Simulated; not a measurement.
# MgSc2S4 (Fd-3m): V_Mg-Te_S, q = 0, part 2 of 2

How does the lattice of MgSc2S4 (Fd-3m) respond to V_Mg-Te_S at charge 0, and which states lie at the filling edge? The model is a cell of 56 host atoms with 1 site emptied and Te put on another atom's site.

Plane-wave PAW DFT, PBEsol; relaxation and single points of a defect supercell.

So far: Set-up; Geometry, PBEsol.

**3. Single point on the relaxed structure**

Level of this step: plane-wave PAW DFT, PBEsol; single point of a neutral defect supercell on the structure relaxed with PBEsol.

Defect states can disperse in a cell of this size, so the energy is taken again at a 2×2×2 shifted mesh, on the relaxed structure. This run also reports how far each state near the gap is spread, and the spin density at the nuclei.

The sampling is now a 2×2×2 shifted mesh.

Input file q0_M2.point/input.yaml:

```yaml
crystal:
  checkpoint: "../q0_M2.relax.run"
  host: checkpoint
basis:
  ecutwfc: 420
  xc_grid: 2
hamiltonian:
  xc: pbesol
kpoints:
  mp_grid: { grid: [2, 2, 2], shift: [0.5, 0.5, 0.5] }
magnetization:
  spin_polarized: true
  initial_magnetization: 2
  spin_locking: { lock_magnetization: hard }
scf:
  occupations: { method: fermi_dirac, width: 0.01 }
  max_iter: 80
output:
  forces: true
  eigenvalues: true
  charged_corrections:
    epsilon: 6.61
    static_epsilon: 15.67
    defect_position: [0.316541, 0.683459, 0.683459]
  eigenstates: { localisation: true }
  populations: true
  efg: {}
  band_densities: [{ bands: [v1, v1] }, { bands: [c1, c1] }]
  write_density: true
  write_potential: true
  volumetric_format: npy
checkpoint:
  read: "../q0_M2.relax.run"
  write: "../q0_M2.point.run"
  compress: false
  write_wavefunctions: false
  write_every: 100000
```

On the command line:

```sh
$ dft run input.yaml --threads 4 --pin off --max-ram 14131MiB --backend cpu --events-out ev --progress --plain --runs-dir out
```

Numbers of over 12 decimals in the logs are rounded to 6 here.

Log:

```text
[...]
crystal.checkpoint: the structure is that of <dir>, a `relax` run, at its step 8: its result, under pbesol at a charge of 0 e; 55 atoms read, 0 with a starting moment; crystal.structure_sha256 for this input is
Te: output.efg is read without spin–orbit coupling, which moves field gradients at and beside such atoms by some per cent and up to a factor of two; PAW files take it under magnetization.noncollinear and magnetization.spin_orbit
[...]
Crystal: 55 atoms, lattice volume = 1184.527 Å³
Basis set: ecut = 420 eV, 23031 PW (Γ), exchange–correlation on 144×144×144 points (8 copies of the dense FFT grid, shifted against one another)
Bands: 280, of which v1, the nominal top of the filled ones, is band 224 counted from 1 (223 counted from 0)
Symmetry: 1 space group operations
[...]
k-points: 4 of 8 (time reversal used)
[...]
Stability of the state it starts from, as read at its close in the collinear treatment: not read negative (Ritz values of 1 − χ₀K, real part plus size of imaginary part, from 1.1 to 1.2, by its mixing steps under no symmetry); [...]
Starting moments: Σ|m| = 2 μB on 55 of 55 sites; this step starts from the density that it was given
[...]
iter 1 solved again at ethr=1.32e-5 eV; its pass at ethr=3.10e-3 eV (dr2=5.91e-2 eV) is discarded
[...]
SCF iter   8: F=-81595.903342 eV  HF=-81595.903342 eV  |F-HF|=1.94e-8  |Δ(HF+E_count)|=   7.42e-8  Δρ=6.79e-7 (↑5.67e-7 ↓6.79e-7)  dr2=3.67e-8  dr2_m=4.12e-10  M=2.000 μB ∫|m|=2.051 μB  ethr=2.23e-11  ⟨swp⟩=12.9  Hψ=14497  notcnv=0
SCF 1 converged in 8 iterations: F = -81595.903342 eV  dr2 = 3.67e-8
[...]
SCF converged after 8 iterations
[...]
Magnetization: 2.0000 μB (225.0000 up, 223.0000 down)
Absolute magnetization: 2.0591 μB (∫|ρ↑−ρ↓|, with the PAW one-centre terms)
[...]
Per-site moments (μB) at R_I (Å): [(0.000980095, 1.002156), (0.00047954, 1.003255), (0.000506264, 1.003285), [... 52 left out ...]
Free energy (F): -81595.903342 eV
[...]
Internal energy: -81595.903272 eV  (E = F + TS)
E sigma→0 (E₀):  -81595.903307 eV
Entropy (-TS):   -0.000070 eV (-0.001 meV/atom)
Fermi energy:    6.110950 (↑ 6.924449, ↓ 6.109326) eV
[...]
--- Forces (eV/Å), atoms counted from 1 ---
  atom   1  Mg    -0.00062504     0.00726405     0.00696300
  atom   2  Mg    -0.02228920    -0.00946353    -0.01136643
  [... 8 atoms left out ...]
  atom  11  Sc    -0.00772349    -0.10728778    -0.10851977
  atom  12  Sc     0.11347071     0.02966358     0.08297872
  [... 4 atoms left out ...]
  atom  17  Sc     0.11228279     0.08466775     0.03189034
  [... 7 atoms left out ...]
  atom  25  Te    -0.02919047     0.01150829     0.01249113
  [... 2 atoms left out ...]
  atom  28  S     -0.00470797    -0.07702283     0.00282285
  atom  29  S     -0.00461672     0.00267985    -0.07932574
  [... 7 atoms left out ...]
  atom  37  S     -0.09250544    -0.01997018     0.08791349
  [... 3 atoms left out ...]
  atom  41  S      0.00241922    -0.10213303    -0.10457134
  [... 5 atoms left out ...]
  atom  47  S     -0.06867914    -0.00767165     0.01745089
  [... 5 atoms left out ...]
  atom  53  S     -0.09398773     0.08884120    -0.02033530
  [... 2 atoms left out ...]
  max |Σ_I F_I| component: 5.43e-5 eV/Å
--- PAW observables at the nuclei: V_zz in 10²¹ V/m², potentials from the cell's mean, atoms counted from 1 ---
  [... 20 lines on atoms farther from the defect left out ...]
  atom  11  Sc V_zz =    +2.183334   η = 0.0501   by run symmetry: allowed
            electrostatic potential = -2365.764865 V   contact ρ = 48427.361025 e/Å³   contact ρ_s (e/Å³): all electrons -0.018272, valence -0.011274
  atom  12  Sc V_zz =    +2.081417   η = 0.1230   by run symmetry: allowed
[...]
atom  17  Sc V_zz =    +2.078470   η = 0.1238   by run symmetry: allowed
[...]
atom  25  Te V_zz =   -15.222930   η = 0.3955   by run symmetry: allowed
[...]
atom  28  S  V_zz =    -1.964160   η = 0.6654   by run symmetry: allowed
[...]
atom  29  S  V_zz =    -1.974638   η = 0.6688   by run symmetry: allowed
[...]
atom  37  S  V_zz =    +3.461777   η = 0.3062   by run symmetry: allowed
[...]
atom  41  S  V_zz =    +1.846172   η = 0.4160   by run symmetry: allowed
[...]
atom  47  S  V_zz =    -1.470510   η = 0.9542   by run symmetry: allowed
[...]
atom  53  S  V_zz =    +3.476643   η = 0.3036   by run symmetry: allowed
[...]
--- Band table (eV; the first three rows and the last of 8) ---
[...]
[... further k-points left out ...]
--- Löwdin populations: 55 sites ---
  site symbol       q [e]    m [muB]
     0     Mg      8.5556    -0.0002
     1     Mg      8.5573    -0.0006
  [... 8 atoms left out ...]
    10     Sc     10.2275     0.0120
    11     Sc     10.2305     0.0091
  [... 4 atoms left out ...]
    16     Sc     10.2307     0.0091
  [... 7 atoms left out ...]
    24     Te     16.0482     0.8490
  [... 2 atoms left out ...]
    27      S      6.6922     0.0642
    28      S      6.6922     0.0644
  [... 7 atoms left out ...]
    36      S      6.4625     0.1138
  [... 3 atoms left out ...]
    40      S      6.4488     0.0777
  [... 5 atoms left out ...]
    46      S      6.6868     0.0482
  [... 5 atoms left out ...]
    52      S      6.4626     0.1141
  [... 2 atoms left out ...]
  spilling = 0.004863 (of n_electrons = 448.000000)
--- Band densities, each state counted as filled ---
  window                                       electrons  max residual (eV)  cut levels
  bands: [v1, v1]                    1.000000 + 1.000000             3.3e-4           0
  bands: [c1, c1]                    1.000000 + 1.000000             3.0e-4           0
```

The job ended after 8.5 min (4 threads of AMD EPYC 7571, shared host; peak memory 6.4 GiB; 32 min of CPU time).

Under PBEsol at a 2×2×2 shifted mesh the largest force component on this structure is 0.14 eV/Å, so it isn't at rest in these settings.

From eigenstates.tsv, first k-point; energies on the run's zero. The participation number counts the atoms that a state is spread over, of 55; bands count from 0.

| spin | band | energy (eV) | occupation | participation | largest share on | share |
| --- | --- | --- | --- | --- | --- | --- |
| down | 217 | 5.375 | 1.00 | 36.0 | S39 | 0.05 |
| down | 218 | 5.419 | 1.00 | 28.6 | S30 | 0.08 |
| down | 219 | 5.532 | 1.00 | 27.2 | S29 | 0.07 |
| down | 220 | 5.685 | 1.00 | 25.4 | Te25 | 0.08 |
| down | 221 | 5.688 | 1.00 | 24.7 | S41 | 0.10 |
| down | 222 | 5.927 | 1.00 | 4.7 | Te25 | 0.44 |
| down | 223 | 6.232 | 0.00 | 7.9 | Te25 | 0.32 |
| down | 224 | 6.306 | 0.00 | 6.4 | Te25 | 0.37 |
| down | 225 | 7.835 | 0.00 | 33.4 | Sc10 | 0.07 |
| down | 226 | 7.903 | 0.00 | 27.5 | Sc22 | 0.08 |
| down | 227 | 7.917 | 0.00 | 28.6 | Sc22 | 0.06 |
| up | 219 | 5.491 | 1.00 | 28.8 | S29 | 0.07 |
| up | 220 | 5.595 | 1.00 | 23.7 | Te25 | 0.11 |
| up | 221 | 5.621 | 1.00 | 21.8 | Te25 | 0.12 |
| up | 222 | 5.669 | 1.00 | 9.5 | Te25 | 0.29 |
| up | 223 | 6.001 | 1.00 | 13.8 | Te25 | 0.22 |
| up | 224 | 6.030 | 1.00 | 13.3 | Te25 | 0.23 |
| up | 225 | 7.824 | 0.00 | 33.9 | Sc10 | 0.07 |
| up | 226 | 7.893 | 0.00 | 27.8 | Sc22 | 0.08 |
| up | 227 | 7.906 | 0.00 | 28.8 | Sc22 | 0.06 |
| up | 228 | 8.066 | 0.00 | 29.0 | Sc12 | 0.06 |
| up | 229 | 8.110 | 0.00 | 30.8 | Sc23 | 0.06 |

Under PBEsol at the first k-point of a 2×2×2 shifted mesh, the highest filled state is spin up, spread over 13 of 55 atoms, and the lowest empty one, 0.20 eV above it, is spin down, spread over 8 of 55 atoms.

Löwdin populations of the atoms near the centre, and their excess over far atoms of the same element, which can also hold differences between inequivalent host sites (the log counts sites from 0):

| atom | distance from the centre (Å) | electrons | excess |
| --- | --- | --- | --- |
| Te25 | 0.62 | 16.048 | - |
| S53 | 2.99 | 6.463 | -0.236 |
| S37 | 3.00 | 6.462 | -0.236 |
| S41 | 3.09 | 6.449 | -0.250 |
| Sc11 | 3.47 | 10.228 | 0.045 |
| Sc17 | 3.50 | 10.231 | 0.048 |
| Sc12 | 3.51 | 10.231 | 0.048 |
| S29 | 3.88 | 6.692 | -0.007 |

The largest moments in the atoms' spheres: Te25 0.54, S53 0.08, S37 0.08, S41 0.06, S29 0.05, S28 0.05 μB.

Contact couplings A = (2/3) μ0 ge μB gN μN ρs / (2S h), for each element's most abundant magnetic isotope:

| atom | isotope | distance from the centre (Å) | contact spin density (e/Å³) | A (MHz) |
| --- | --- | --- | --- | --- |
| Te25 | 125Te | 0.62 | 1.58 | -166.9 |
| S53 | 33S | 2.99 | 0.362 | 9.2 |
| S37 | 33S | 3.00 | 0.360 | 9.2 |
| S41 | 33S | 3.09 | 0.151 | 3.8 |
| Sc17 | 45Sc | 3.50 | -0.0255 | -2.1 |
| Sc12 | 45Sc | 3.51 | -0.0253 | -2.0 |
| S29 | 33S | 3.88 | 0.0674 | 1.7 |
| S28 | 33S | 3.89 | 0.0671 | 1.7 |
| Sc11 | 45Sc | 3.47 | -0.0183 | -1.5 |
| Sc21 | 45Sc | 4.33 | -0.0158 | -1.3 |

Spin density in the ac plane at fractional y = 0.683, through the centre, with atoms of Te within 0.45 Å of it.

Values in e/Å³, 13 rows by 16 columns, each cell a mean:
```
0.003 0.003 0.002 0.002 0.000 0.000 0.000 0.000 0.000 0.001 0.003 0.004 0.001 0.000 0.000 0.000
0.002 0.004 0.016 0.007 0.000 0.000 0.000 0.000 0.002 0.007 0.005 0.007 0.002 0.000 0.001 0.000
0.000 0.005 0.009 0.002 0.005 0.012 0.010 0.003 0.000 0.004 0.003 0.001 0.000 0.000 0.000 0.000
0.000 0.000 0.000 0.008 0.043 0.050 0.041 0.022 0.005 0.000 0.000 0.000 0.000 0.001 0.002 0.001
0.001 0.000 0.001 0.019 0.066 0.032 0.042 0.045 0.013 0.001 0.000 0.000 0.002 0.004 0.006 0.005
0.000 0.000 0.000 0.010 0.046 0.068 0.062 0.032 0.008 0.000 0.000 0.000 0.001 0.003 0.002 0.002
0.000 0.001 0.001 0.001 0.009 0.022 0.020 0.007 0.001 0.002 0.002 0.000 0.000 0.000 0.000 0.000
0.000 0.002 0.006 0.003 0.000 0.001 0.001 0.000 0.002 0.006 0.002 0.001 0.000 0.000 0.000 0.000
0.002 0.006 0.004 0.002 0.000 0.000 0.000 0.000 0.001 0.002 0.003 0.002 0.000 0.000 0.000 0.000
0.001 0.004 0.003 0.000 0.000 0.000 0.000 0.000 0.000 0.000 0.001 0.001 0.000 0.000 0.000 0.000
0.001 0.000 0.001 0.000 0.001 0.003 0.005 0.002 0.000 0.000 0.000 0.000 0.001 0.002 0.001 0.001
0.001 0.000 0.001 0.000 0.002 0.006 0.004 0.001 0.000 0.000 0.000 0.000 0.001 0.001 0.002 0.002
0.000 0.001 0.000 0.000 0.001 0.004 0.003 0.001 0.000 0.000 0.000 0.000 0.000 0.001 0.001 0.000
```
Columns run along a (10.6 Å), rows up along c (10.6 Å). Atoms in or near the plane, at fractional coordinates: Te at (0.35, 0.65).

Valence density in the ac plane at fractional y = 0.683, through the centre, with atoms of Te within 0.45 Å of it. It is the smooth field of the valence electrons, not physical close to the nuclei.

Ten steps, logarithmic in the rise over the least value, from '_' (0.0 e/Å³) to '@' (8.2 e/Å³), each cell a mean:
```
..::::----::..__________________..::::--::::......::::::....
::--======--::..______________..::--==++==--::..::==++++--..
::--==++++==--..______________..--==++++++==--::--**####++::
::--==++====::..______________..--==++++++==--::--++##**==::
..::------::....__......______..::--==++==--::....::----::..
__..............::::----::........::----::::......::::::....
____________..::--++**++==--::......::--::....::::--==--::..
..__________..--==##@@%%**==::....--++**++::::--==++++++==::
..__________..--++%%@@@@##==--::::==####**--::--==++++++==::
..__________..::==**####++--::....==**##++--::--==++++++==::
______________..::--==----::......::----::....::----==--::..
______________....::::::::........::::::....__......::....__
__....::::::..........::........::------::..________________
..::--======--::..::--==--....::--==++==--::..______________
..--==++++++==--::==****++--::::==++++++==--..______________
..--++++++++==--::==**##**--::::--==++====--....____________
..::==++++==--::..::====--::....::--------::::::..__________
__..::------::......::::::....__........::--====::......____
......::::........::------::..__________..::----::::::::....
....--====--....--==++++++--::..____________..::--======--::
::::++####++--::--++++++++==::..____________..::--++++++==--
::::++####++::::--==++++++==::..____________..::--==++++==--
....--====--....::--======::..________________..::--====--::
......::::....__....::::::..________....______....::::::::..
```
Columns run along a (10.6 Å), rows up along c (10.6 Å). Atoms in or near the plane, at fractional coordinates: Te at (0.35, 0.65).

Electrostatic potential energy in the ac plane at fractional y = 0.683, through the centre, with atoms of Te within 0.45 Å of it. With pseudopotentials it is smooth inside the atoms' cores, unlike the true potential.

Values in eV, 13 rows by 16 columns, each cell a mean:
```
  9   5   5  10  12  12  11  11  10   6   2   8   8   0  -3   4
  7  -6  -9   8  12  12  12  11   9 -10 -23  -3   5 -13 -22  -3
  9   7   6  10  11   9  10  11  10   3  -5   5   7   0  -3   4
 11  12  12  10   0  -4  -4   7   8   3   0   5   8   4   3   9
 11  12  12   8  -6  10  -1   1   5 -12 -21  -5   5 -16 -19   4
 11  11  11  10   2  -5  -3   7   7  -3  -9   1   8  -1  -3   8
 11  10  10  11   9   6   6   9   9   7   6   9  11  11  11  11
  9  -2  -9   5   5  -7  -9   4   6  -9  -7   8  10  11  11  11
  9 -10 -19   2   3 -13 -15   2   7  -2  -2   4   4   8  10  11
 10   6   4   8   8   4   4   8  10  10   6  -5  -8   4  10  11
  7  -3  -6   4   7  -6  -7   8  11  11   8   3   2   2   1   8
  4 -15 -20  -1   5 -15 -17   5  11  11  11  10   8  -4 -13   4
  8   2   0   6  10   7   7  10  11  11  11  11  10   7   5   8
```
Columns run along a (10.6 Å; values clipped at the 3rd and 97th percentile), rows up along c (10.6 Å). Atoms in or near the plane, at fractional coordinates: Te at (0.35, 0.65).

From the caveats of place-levels on the PBEsol run of this state at a 2×2×2 shifted mesh, each cut to its opening words:

- charge 0 (2 μB): its alignment with the host at atomic sites is doubtful: the mean over the far sites moves by +0.0752 eV from their farther parts to their nearer, more than [...]
- charge 0 (2 μB): its displacements don't fall off away from the defect: farther atoms stand 0.017 Å off the host's places

**4. Summary of results**

```yaml
charge: 0
total_moment: 2.00 μB, locked in the input
energy_gained_in_the_first_finished_relaxation_of_this_state_as_set_up: 1.73 eV, from the randomly displaced start
largest_displacement_from_the_ideal_sites: 0.59 Å
atoms_nearest_to_the_centre: Te 0.62, S 2.99, S 3.00, S 3.09, Sc 3.47, Sc 3.50, Sc 3.51 Å
highest_filled_state_at_the_first_k_point: spin up, spread over 13 of 55 atoms
lowest_empty_state_at_the_first_k_point: 0.20 eV above it, spin down, spread over 8 of 55 atoms
largest_moment_in_an_atom_s_sphere: 0.54 μB on Te25
largest_contact_hyperfine_coupling: -167 MHz (125Te, Te25)
```

At charge 0 the cell relaxes by 1.73 eV from its start (a figure that depends in part on that start) in its first finished relaxation; after the last one (PBEsol) atoms stand up to 0.59 Å from the ideal sites; at the first k-point the highest filled state is spread over 13 of 55 atoms and the lowest empty one lies 0.20 eV above it. place-levels (PBEsol) holds charge 0 at 2 μB (lowest) and 0 μB (0.07 eV over the lowest), and puts (+1/0) at 0.56 eV (no change of the lowest state) and (0/−1) at 0.39 eV (no change of the lowest state) above the valence top, with a gap of 1.46 eV. The energy fell by 1.726 eV from the randomly displaced start; against the sites as typed, Te25 ends farthest off, by 0.59 Å, once the mean shift is taken out. Keep in mind: PBEsol makes the gap too small and tends to spread out bound carriers; spin–orbit coupling, which can matter with heavy atoms, is left out; force components of up to 0.14 eV/Å remain in a run at the final settings.

[Logs are printed without paths, hosts, clocks, repeated set-up lines and the standing remarks that a program may print on its own settings, such as how far it seeks lower states.]

[Hosts, paths, dates, database ids (printed as entryN), source tags and the programs' standing remarks are cut or masked in the printed files.]

[A defect's name tells the site on which it was built; relaxed atoms can leave that site.]

[For some hosts the program warned that the k-mesh of the response run may be too coarse for force constants and the static dielectric constant; such warnings are not shown here.]
